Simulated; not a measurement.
# GaP (F-43m): Ga_i (4-fold void), q = +3, part 2 of 2

Wanted: the geometry of Ga_i (4-fold void) at charge +3 in GaP (F-43m), and the states that it brings. We take a cell of 54 host atoms with 1 Ga put in.

Plane-wave PAW DFT, r2SCAN and HSE06; relaxation and single points of a defect supercell at fixed charge in a uniform background.

So far: Starting point; Relaxation, r2SCAN; Single point on the relaxed structure.

## 3. Single point on the relaxed structure (continued)

Level of this step: plane-wave PAW DFT, r2SCAN; single point of a supercell at fixed charge in a uniform background; PAW set soft_1.

From eigenstates.tsv, first k-point; energies on the run's zero. The participation number counts the atoms that a state is spread over, of 55; bands count from 0.

```tsv
spin	band	energy (eV)	occupation	participation	largest share on	share
both	242	6.172	2.00	41.7	P8	0.05
both	243	6.177	2.00	38.8	P50	0.04
both	244	6.375	2.00	44.4	P44	0.03
both	245	6.381	2.00	44.4	P2	0.04
both	246	6.877	2.00	33.4	Ga55	0.11
both	247	6.944	2.00	40.9	P8	0.04
both	248	7.044	0.00	27.9	Ga55	0.12
both	249	8.928	0.00	30.9	Ga55	0.08
both	250	9.117	0.00	36.9	Ga55	0.05
both	251	9.160	0.00	40.3	Ga47	0.06
both	252	9.209	0.00	44.5	Ga41	0.04
```

Under r2SCAN at the first k-point of a 2×2×2 shifted mesh, the highest filled state is spread over 41 of 55 atoms, and the lowest empty one, 0.10 eV above it, is spread over 28 of 55 atoms.

## 4. Single point, HSE06

Exact exchange opens the gap and lessens the self-interaction that spreads bound carriers; this run is a single point, since a relaxation would cost many times more. This run also reports how far each state near the gap is spread.

Input file qp3.hybm/input.yaml:

```yaml
crystal:
  checkpoint: "../qp3.relax.run"
  host: checkpoint
total_charge: 3
basis:
  ecutwfc: 420
  xc_grid: 2
hamiltonian:
  xc: hse06
  pseudopotentials: { kind: paw, paw: { folder: soft_1 } }
kpoints:
  mp_grid: { grid: [2, 2, 2], shift: [0.5, 0.5, 0.5] }
scf:
  occupations: { method: fixed }
  max_iter: 80
output:
  forces: true
  charged_corrections:
    epsilon: 10.68
    static_epsilon: 12.72
    defect_position: [0.75, 0.083333, 0.75]
  eigenvalues: true
  eigenstates: { localisation: true }
checkpoint:
  write: "../qp3.hybm.run"
  compress: false
  write_wavefunctions: false
  write_every: 100000
```

Run with:

```sh
> dft run input.yaml --threads 32 --pin off --max-ram 84787MiB --backend cuda --events-out ev --progress --plain --runs-dir out --max-vram 78GiB
```

Numbers of over 12 decimals in the logs are rounded to 6 here.

The log of the run:

```text
[...]
davidson cushion auto → on  (no smearing: the cushion is to keep the highest requested band from converging to the state above it; pin scf.eigensolver.cushion to override)
[...]
Crystal: 55 atoms, lattice volume = 1093.658 Å³
Basis set: ecut = 420 eV, 21331 PW (Γ), exchange–correlation on 160×160×160 points (8 copies of the dense FFT grid, shifted against one another)
Bands: 303, of which v1, the nominal top of the filled ones, is band 248 counted from 1 (247 counted from 0)
Symmetry: 1 space group operations
[...]
k-points: 4 of 8 (time reversal used)
[...]
SCF iter   1: F=—  HF=-126375.638749 eV  |Δ(HF+E_count)|=         —  Δρ=5.74e-2  dr2=2.17e1  Hψ=3778
[...]
SCF iter   2: F=—  HF=-126371.343772 eV  |Δ(HF+E_count)|=    4.29e0  Δρ=2.24e-2  dr2=3.62e0  Hψ=3666
[...]
SCF 4 converged in 3 iterations: F = -126399.229181 eV  dr2 = 5.14e-9
[...]
hybrid SCF converged: 3 outer / 20 inner (+13 warm-up), last move |dexx| = 4.38e-8 eV, tail = 1.20e-8 eV
Stability not checked: this state was not tested for a lower state beside it, because the functional holds exact exchange (a hybrid, or Hartree-Fock), whose exchange loop this test does not read (fock_operator; see scf.lower_state_search)
Free energy (F): -126399.229181 eV
[...]
Internal energy: -126399.229181 eV  (E = F + TS)
E sigma→0 (E₀):  -126399.229181 eV
Fermi energy:    6.703520 eV
[...]
--- Forces (eV/Å), atoms counted from 1 ---
  atom   1  Ga     0.05403479     0.00401568     0.05490258
  atom   2  P     -0.01577730     0.02968414    -0.01306546
  [... 2 atoms left out ...]
  atom   5  Ga    -0.08209629     0.08779896     0.06605170
  [... 1 atom left out ...]
  [... 49 more lines of this table ...]
  max |Σ_I F_I| component: 2.16e-5 eV/Å
[...]
E_corr1          = +1.700874  (monopole, q²α_M/2εL)
[...]
--- Band table (eV) ---
[...]
```

Wall time 22 s (1 × NVIDIA GB200 with 32 threads of Arm Neoverse V2, shared host); peak memory 4.3 GiB; 2 min of CPU time.

Under HSE06 at a 2×2×2 shifted mesh the largest force component on this structure is 0.16 eV/Å, so it isn't at rest in these settings.

Under HSE06 at the first k-point of a 2×2×2 shifted mesh, the highest filled state is spread over 41 of 55 atoms, and the lowest empty one, 0.36 eV above it, is spread over 14 of 55 atoms.

From the caveats of place-levels on the HSE06 run of this state at a 2×2×2 shifted mesh, each cut to its opening words:

- charge +3: how wide its charge is, is not read beside other atoms or cores, and a band state would take no correction
- charge +3: a band-filling correction moves a carrier to the host's band edge, which changes its energy by -0.256 eV
- charge +3: its alignment with the host at atomic sites is doubtful: the mean over the far sites moves by -0.0921 eV from their farther parts to their nearer, more than [...]

## 5. Summary of results

| Item | Value |
| --- | --- |
| charge | +3 |
| total moment | none, the run has no spin polarisation |
| energy gained in the first finished relaxation of this state as set up | 2.08 eV, from the start as set up |
| largest displacement from the places given at the start (r2SCAN) | 0.36 Å |
| neighbours of Ga55 (r2SCAN) | Ga 2.51, P 2.56, Ga 2.59, Ga 2.59, Ga 2.60, P 2.60, P 2.60 Å |
| highest filled state at the first k-point (r2SCAN, 2×2×2 shifted mesh) | spread over 41 of 55 atoms |
| lowest empty state at the first k-point (r2SCAN, 2×2×2 shifted mesh) | 0.10 eV above it, spread over 28 of 55 atoms |
| highest filled state at the first k-point (HSE06, 2×2×2 shifted mesh) | spread over 41 of 55 atoms |
| lowest empty state at the first k-point (HSE06, 2×2×2 shifted mesh) | 0.36 eV above it, spread over 14 of 55 atoms |

**Reading.** At charge +3 the cell relaxes by 2.08 eV from its start (a figure that depends in part on that start) in its first finished relaxation; after the last one (r2SCAN) atoms stand up to 0.36 Å from the places given at the start; at the first k-point (r2SCAN, 2×2×2 shifted mesh) the highest filled state is spread over 41 of 55 atoms and the lowest empty one lies 0.10 eV above it. place-levels (HSE06) holds charge +3 at 0 μB, and puts (+3/+2) at -0.14 eV (with band filling) above the valence top, with a gap of 2.29 eV. The energy fell by 2.076 eV from the randomly displaced start; against the sites as typed, Ga47 ends farthest off, by 0.36 Å. Under r2SCAN at a 2×2×2 shifted mesh, the place-levels run that reads this state adds a band-filling term of -0.63 eV, which it does where it finds carriers beyond a band edge of the host. Under HSE06 at a 2×2×2 shifted mesh, the place-levels run that reads this state adds a band-filling term of -0.26 eV, which it does where it finds carriers beyond a band edge of the host. Filled and empty levels lie under 1 eV apart, and no spin-polarised run was made, so a triplet could lie lower. What this leaves open (r2SCAN results): r2SCAN makes the gap too small and tends to spread out bound carriers.

[Logs are printed without paths, hosts, clocks, repeated set-up lines and the standing remarks that a program may print on its own settings, such as how far it seeks lower states.]

[Hosts, paths, dates, database ids (printed as entryN), source tags and the programs' standing remarks are cut or masked in the printed files.]

[A defect's name tells the site on which it was built; relaxed atoms can leave that site.]

[For some hosts the program warned that the k-mesh of the response run may be too coarse for force constants and the static dielectric constant; such warnings are not shown here.]
